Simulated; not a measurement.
# V_Ga-H1 in GaP (F-43m): charge-transition levels and formation energies

Wanted: the transition levels of a complex in GaP (F-43m), from a cell of 64 host atoms with 1 Ga taken out and 1 H put in.

Method: place-levels on PBE runs: charge-transition levels and formation energies with image-charge correction and potential alignment at the atomic sites.

## 1. The starting structure

The cell holds 64 atoms: 31 Ga, 32 P and 1 H. Cell: a = 11.012 Å, b = 11.012 Å, c = 11.012 Å, α = 90.0°, β = 90.0°, γ = 90.0°. It derives from GaP (space group F-43m). Nearest the centre at fractional (0.500, 0.500, 0.500): H64 at 0.94 Å, P31 at 2.38 Å, P46 at 2.38 Å, P53 at 2.38 Å, P8 at 2.38 Å, Ga34 at 3.89 Å, Ga12 at 3.89 Å, Ga19 at 3.89 Å.

Known beforehand: the electronic dielectric constant, 10.63, and the static one, 12.86, from a response run on this crystal (DFPT, PBE) at that run's own cell.

The cell's shortest repeat is 11.0 Å.

## 2. What was run first

Levels follow from differences of total energies between charge states, each relaxed by itself.

Random displacements of about 0.05 Å break the site symmetry at the start, so that the relaxation can reach a distorted minimum if there is one. Forces are taken at the zone centre alone. The cell holds 2 electrons more than the neutral one, with a uniform background that keeps it neutral on the whole.

The sampling was tested on the host first: at the k-points planned (1x1x1 Gamma-centred) its energy lies 0.076 eV an atom from the dense-mesh value, so the final energies take a denser sampling.

One state's input; the others differ in charge, spin, start and seed, and in occupations where the table says so.

Input file qm2.relax_smeared/input.yaml:

```yaml
crystal:
  lattice:
    - [11.01196805, 0.0, 0.0]
    - [0.0, 0.0, -11.01196805]
    - [0.0, 11.01196805, 0.0]
  atoms:
    - { symbol: Ga, position: [0.0, 0.0, 0.0] }
    - { symbol: Ga, position: [0.0, 0.25, 0.25] }
[... 5 atom lines left out ...]
    - { symbol: P, position: [0.375, 0.375, 0.375] }
[... 3 atom lines left out ...]
    - { symbol: Ga, position: [0.25, 0.25, 0.5] }
[... 3 atom lines left out ...]
    - { symbol: P, position: [0.375, 0.375, 0.875] }
[... 2 atom lines left out ...]
    - { symbol: Ga, position: [0.25, 0.5, 0.25] }
[... 7 atom lines left out ...]
    - { symbol: Ga, position: [0.25, 0.5, 0.75] }
    - { symbol: Ga, position: [0.25, 0.75, 0.5] }
[... 2 atom lines left out ...]
    - { symbol: P, position: [0.375, 0.625, 0.625] }
[... 2 atom lines left out ...]
    - { symbol: Ga, position: [0.5, 0.25, 0.25] }
[... 5 atom lines left out ...]
    - { symbol: P, position: [0.875, 0.375, 0.375] }
[... 1 atom line left out ...]
    - { symbol: Ga, position: [0.5, 0.25, 0.75] }
[... 1 atom line left out ...]
    - { symbol: Ga, position: [0.75, 0.25, 0.5] }
[... 1 atom line left out ...]
    - { symbol: P, position: [0.625, 0.375, 0.625] }
[... 3 atom lines left out ...]
    - { symbol: Ga, position: [0.5, 0.75, 0.25] }
    - { symbol: Ga, position: [0.75, 0.5, 0.25] }
[... 1 atom line left out ...]
    - { symbol: P, position: [0.625, 0.625, 0.375] }
[... 3 atom lines left out ...]
    - { symbol: Ga, position: [0.5, 0.75, 0.75] }
    - { symbol: Ga, position: [0.75, 0.5, 0.75] }
    - { symbol: Ga, position: [0.75, 0.75, 0.5] }
[... 2 atom lines left out ...]
    - { symbol: P, position: [0.875, 0.625, 0.625] }
[... 1 atom line left out ...]
    - { symbol: H, position: [0.450904, 0.450904, 0.450904] }
  host:
    repeats: [2, 2, 2]
    atoms:
      - { symbol: Ga, position: [0.0, 0.0, 0.0] }
      - { symbol: Ga, position: [0.0, 0.5, 0.5] }
      # ... 6 more atoms of the perfect host
total_charge: -2
basis:
  ecutwfc: 420
  xc_grid: 2
hamiltonian:
  xc: pbe
kpoints:
  mp_grid: { grid: [1, 1, 1] }
scf:
  occupations: { method: fermi_dirac, width: 0.01 }
  max_iter: 80
output:
  forces: true
  charged_corrections:
    epsilon: 10.63
    static_epsilon: 12.86
    defect_position: [0.5, 0.5, 0.5]
relax:
  f_tol: 0.01
  max_steps: 80
  random_displacement: { amplitude: 0.05, seed: 4443 }
checkpoint:
  write: "../qm2.relax_smeared.run"
  compress: false
  write_wavefunctions: true
  write_every: 100000
```

Launch:

```
$ dft run input.yaml --threads 4 --pin off --max-ram 7536MiB --backend cpu --events-out ev --progress --plain --runs-dir out
```

Defect states can disperse in a cell of this size, so the energy is taken again at a 2×2×2 shifted mesh, on the relaxed structure.

The run of this state that the levels use, under PBE:

Input file qm2.point/input.yaml:

```yaml
crystal:
  checkpoint: "../qm2.relax_smeared.run"
  host: checkpoint
total_charge: -2
basis:
  ecutwfc: 420
  xc_grid: 2
hamiltonian:
  xc: pbe
kpoints:
  mp_grid: { grid: [2, 2, 2], shift: [0.5, 0.5, 0.5] }
scf:
  occupations: { method: fermi_dirac, width: 0.01 }
  max_iter: 80
output:
  forces: true
  eigenvalues: true
  charged_corrections:
    epsilon: 10.63
    static_epsilon: 12.86
    defect_position: [0.5, 0.5, 0.5]
  eigenstates: { localisation: true }
  populations: true
checkpoint:
  read: "../qm2.relax_smeared.run"
  write: "../qm2.point.run"
  compress: false
  write_wavefunctions: false
  write_every: 100000
```

Relaxations under PBE at the zone centre alone; times on 4 threads of Arm Neoverse V1, shared host:

```
charge  moment (μB)  occupations    outcome  steps  largest displacement against the far atoms (Å)     time
    −2            0  fermi-dirac  converged      5                                            0.21     65 s
     0            0  fermi-dirac  converged      5                                            0.21    2 min
     0            2  fermi-dirac  converged      6                                            0.21  2.5 min
```

Single points under PBE at a 2×2×2 shifted mesh; times on 4 threads of Arm Neoverse V1, shared host:

```
charge  moment (μB)  occupations    outcome     time
    −2            0  fermi-dirac  converged  3.1 min
     0            0  fermi-dirac  converged  4.5 min
     0            2  fermi-dirac  converged  7.6 min
```

Distances (Å) from the ideal centre to the nearest atoms after relaxation with PBE:

```
charge  moment (μB)      1.      2.      3.      4.      5.       6.
    −2            0  H 1.15  P 2.23  P 2.23  P 2.23  P 2.57  Ga 3.81
     0            0  H 1.14  P 2.29  P 2.29  P 2.29  P 2.56  Ga 3.84
     0            2  H 1.15  P 2.32  P 2.32  P 2.33  P 2.56  Ga 3.84
```

## 3. place-levels, PBE

A charged cell interacts with its images and the background, and its potential has another zero than the host's. place-levels removes the first by a point-charge model, screened by the static dielectric constant since the ions have relaxed around the charge, and the second by comparing potentials at atoms far from the defect.

The host is a run of the defect-free crystal in the same cutoffs, grids and k-points, so that basis and sampling errors cancel in part in the differences. Its band edges come from a run of the primitive cell that searches the zone for them. Chemical potentials are energies per atom of Ga (alpha-Ga (Cmce)) and H (H2 molecule), run with the same functional and cutoff.

Input file levels.point.yaml:

```yaml
host:
  run: host.point.run
  levels_from: { run: edges.point.run }
states: [qm2.point.run, q0.point.run, q0_M2.point.run]
geometry_from:
  qm2.point.run: qm2.relax_smeared.run
  q0.point.run: q0.relax_smeared.run
  q0_M2.point.run: q0_M2.relax_smeared.run
chemical_potentials:
  Ga:
    energy: -3783.019396
    dataset: "<sha256 of the dataset>"
  H:
    energy: -15.87217
    dataset: "<sha256 of the dataset>"
epsilon: 10.63
static_epsilon: 12.86
vertical:
  - { from: qm2.point.run, to: qm2.point_neutral.run }
```

Launch:

```
$ dft place-levels levels.point.yaml -- --threads 4 --pin off --max-ram 7536MiB
```

Numbers of over 12 decimals in the logs are rounded to 6 here.

The program printed:

```text
[... repeated set-up lines and file paths are left out, and long positions are rounded to six places ...]
(0/-2) 0.368 eV above the valence edge, 1.211 eV under the conduction edge
formation energy of charge 0: +3.327 eV with the Fermi level at the valence edge
formation energy of charge -2: +4.063 eV with the Fermi level at the valence edge
vertical -2 to 0: no energy, since no alignment is typed
  the change from vertical[0].from (qm2.point.run) to vertical[0].to (qm2.point_neutral.run): by its potential at epsilon 10.63 it stands at 0.588 0.587 0.588, with an rms radius of about 5.2 Å (3.0 3.0 3.0 Å across the planes of the cell's vectors); [...]
  edges by pbe of host.levels_from (edges.point.run), its mesh sampled to repeats of 35.04 Å (the valence edge +0.218 eV and the conduction edge -0.130 eV from those of the host's own run), gap 1.579 eV; the host is sampled to repeats of 31.15 Å
  the defect's cells are sampled to repeats of 31.15 Å, like sampling
  charge 0: +0.000 eV for its dipole among its images, +0.001 omitted
  states[1] (q0.point.run): levels filled in part (TS 0.012 eV): its energy is of no whole electron's
  charge -2: -141481.2312 eV with its correction of +0.887 eV, at epsilon 12.86, aligned at sites: -0.1549 eV, mean over 35 atomic sites at or beyond 5.51 Å from the defect at [0.5000, 0.5000, 0.5000], with -0.000000 for the charge's moments and without [...]
  charge 0: states[2] (q0_M2.point.run) stands 0.119 eV higher, with a moment of 2.00 μB against 0.00
  of states[1] (q0.point.run): its displacements don't fall off away from the defect: farther atoms stand 0.011 Å off the host's places. [...]
  of states[0] (qm2.point.run): it parts from the run at its places by a charge that spreads by about 3 Å along one vector (1.9 Å or more is wide), by its potential at epsilon 10.63, taken for that of held ions (one typed too small widens it), where the cell [...]
  of states[2] (q0_M2.point.run): its moments are held at its close (magnetization.spin_locking), by a field of 0.033 eV a Bohr magneton, and its energy and levels are of the state that this holds: a run that lets them go can end lower
  of vertical[0].from (qm2.point.run): its displacements don't fall off away from the defect: farther atoms stand 0.013 Å off the host's places. [...]
  vertical[0].to (qm2.point_neutral.run): levels filled in part (TS 0.013 eV): its energy is of no whole electron's
  of vertical[0].to (qm2.point_neutral.run): its displacements don't fall off away from the defect: farther atoms stand 0.013 Å off the host's places. [...]
```

Elapsed: 0.31 s, on 4 threads of Arm Neoverse V1, shared host.

Levels between the charges placed, in eV above the valence top:

```
     gap (eV)  (0/−2)
PBE      1.58    0.37
```

Corrections by state:

```
charge  moment (μB)  image terms and alignment (eV)  band filling (eV)  ε used  over the lowest of its charge, as the program ranks them, band filling apart (eV)
     0          0.0                           0.000                  -       -                                                                              0.000
    −2          0.0                           0.887                  -   12.86                                                                              0.000
     0          2.0                           0.002                  -       -                                                                              0.119
```

The charged structures listed were also run neutral, and place-levels reads from each pair, by the potential or the spins, how wide the charge is by which they differ; that can be the carrier of either run.

```
charge  rms radius (Å)  spread where it is widest against the cell (Å)  wide from (Å)  reading
    −2             5.2                                            2.99           1.91     wide
```

The neutral runs of these pairs need not share the spin of the lowest neutral state, and very wide values only mean spread over the cell.

From the program's caveats on the states, each cut to its opening words:

- charge 0: its displacements don't fall off away from the defect: farther atoms stand 0.011 Å off the host's places
- charge −2: it parts from the run at its places by a charge that spreads by about 3 Å along one vector (1.9 Å or more is wide), by its potential at epsilon 10.63, taken [...]
- charge −2: its displacements don't fall off away from the defect: farther atoms stand 0.013 Å off the host's places
- charge 0 (2 μB): its moments are held at its close (magnetization.spin_locking), by a field of 0.033 eV a Bohr magneton, and its energy and levels are of the state that this [...]

The host's formation energy from the elements is -0.432 eV per atom; it sets how far the chemical potentials can move.

Limit set by the element alone; other compounds of these elements are not counted. Chemical potentials from the elements' reference states: Ga 0.00 eV, P -0.86 eV, H 0.00 eV. Formation energy by charge state (Ga-rich; gap 1.58 eV):

```
charge  at valence top (eV)  at conduction bottom (eV)  correction included (eV)
     0                 3.33                       3.33                      0.00
    −2                 4.06                       0.90                      0.89
```

```tsv
Fermi level (eV)	lowest formation energy (eV)
0.00	3.33
0.14	3.33
0.29	3.33
0.43	3.20
0.57	2.92
0.72	2.63
0.86	2.34
1.01	2.05
1.15	1.77
1.29	1.48
1.44	1.19
1.58	0.90
```

Limit set by the element alone; other compounds of these elements are not counted. Chemical potentials from the elements' reference states: P 0.00 eV, Ga -0.86 eV, H 0.00 eV. Formation energies (P-rich), with the Fermi level at the valence top and at the conduction bottom (gap 1.58 eV):

```
charge  at valence top (eV)  at conduction bottom (eV)  correction included (eV)
     0                 2.46                       2.46                      0.00
    −2                 3.20                       0.04                      0.89
```

| Fermi level (eV) | lowest formation energy (eV) |
| --- | --- |
| 0.00 | 2.46 |
| 0.14 | 2.46 |
| 0.29 | 2.46 |
| 0.43 | 2.34 |
| 0.57 | 2.05 |
| 0.72 | 1.76 |
| 0.86 | 1.47 |
| 1.01 | 1.19 |
| 1.15 | 0.90 |
| 1.29 | 0.61 |
| 1.44 | 0.33 |
| 1.58 | 0.04 |

## 4. What a wrong or other choice does

The levels are placed again with one choice changed, to see how much they rest on it.

levels.try0.yaml is levels.point.yaml with these lines changed:

```diff
-static_epsilon: 12.86
+static_epsilon: 10.63
```

Launch:

```
$ dft place-levels levels.try0.yaml -- --threads 4 --pin off --max-ram 7536MiB
```

The program printed:

```text
(0/-2) 0.407 eV above the valence edge, 1.172 eV under the conduction edge
formation energy of charge 0: +3.327 eV with the Fermi level at the valence edge
formation energy of charge -2: +4.141 eV with the Fermi level at the valence edge
vertical -2 to 0: no energy, since no alignment is typed
[...]
[... the lines on each state left out ...]
```

Run time: 0.3 s. Hardware: 4 threads of Arm Neoverse V1, shared host.

The change: the electronic dielectric constant for relaxed ions.

Levels in eV above the valence top; the changed ones are not the defect's:

```
           gap (eV)  (0/−2)
  changed      1.58    0.41
as set up      1.58    0.37
```

The largest shift is 0.04 eV.

## 5. Results

```
gap of the host                                                          : 1.58 eV (PBE)
level (0/minus 2)                                                        : 0.37 eV above the valence top
lowest of the charges placed, just above the valence top (0.02 eV)       : 0
lowest of the charges placed, just below the conduction bottom (0.02 eV) : −2
lowest formation energy at mid-gap of the charges run, Ga-rich           : 2.48 eV
lowest formation energy at mid-gap of the charges run, P-rich            : 1.62 eV
```

Of the charges placed (−2 and 0), the lowest changes at 0.37 eV (0/−2) above the valence top, in a gap of 1.58 eV. (0/−2) lies nearer to a band edge than the share of the finite-size correction in it (0.44 eV), and that correction holds for a localised charge alone. Charge −1 is missing from the list. Charges above 0 and below −2 were not placed, so these runs say nothing of levels that involve them. States placed: 0 at 0 μB and 2 μB; −2 at 0 μB. Other spin states or structures, where not listed, weren't placed. H is taken at its element; compounds, which aren't counted here, bound the chemical potentials and would shift these formation energies. What this leaves open: PBE makes the gap too small and tends to spread out bound carriers; force components of up to 0.15 eV/Å remain in a run at the final settings.

[Logs are printed without paths, hosts, clocks, repeated set-up lines and the standing remarks that a program may print on its own settings, such as how far it seeks lower states.]

[Hosts, paths, dates, database ids (printed as entryN), source tags and the programs' standing remarks are cut or masked in the printed files.]

[Where a table of states has a column of steps, it counts the stored structures, which are thinned; the runs took as many ionic steps or more.]

[A defect's name tells the site on which it was built; relaxed atoms can leave that site.]

[For some hosts the program warned that the k-mesh of the response run may be too coarse for force constants and the static dielectric constant; such warnings are not shown here.]
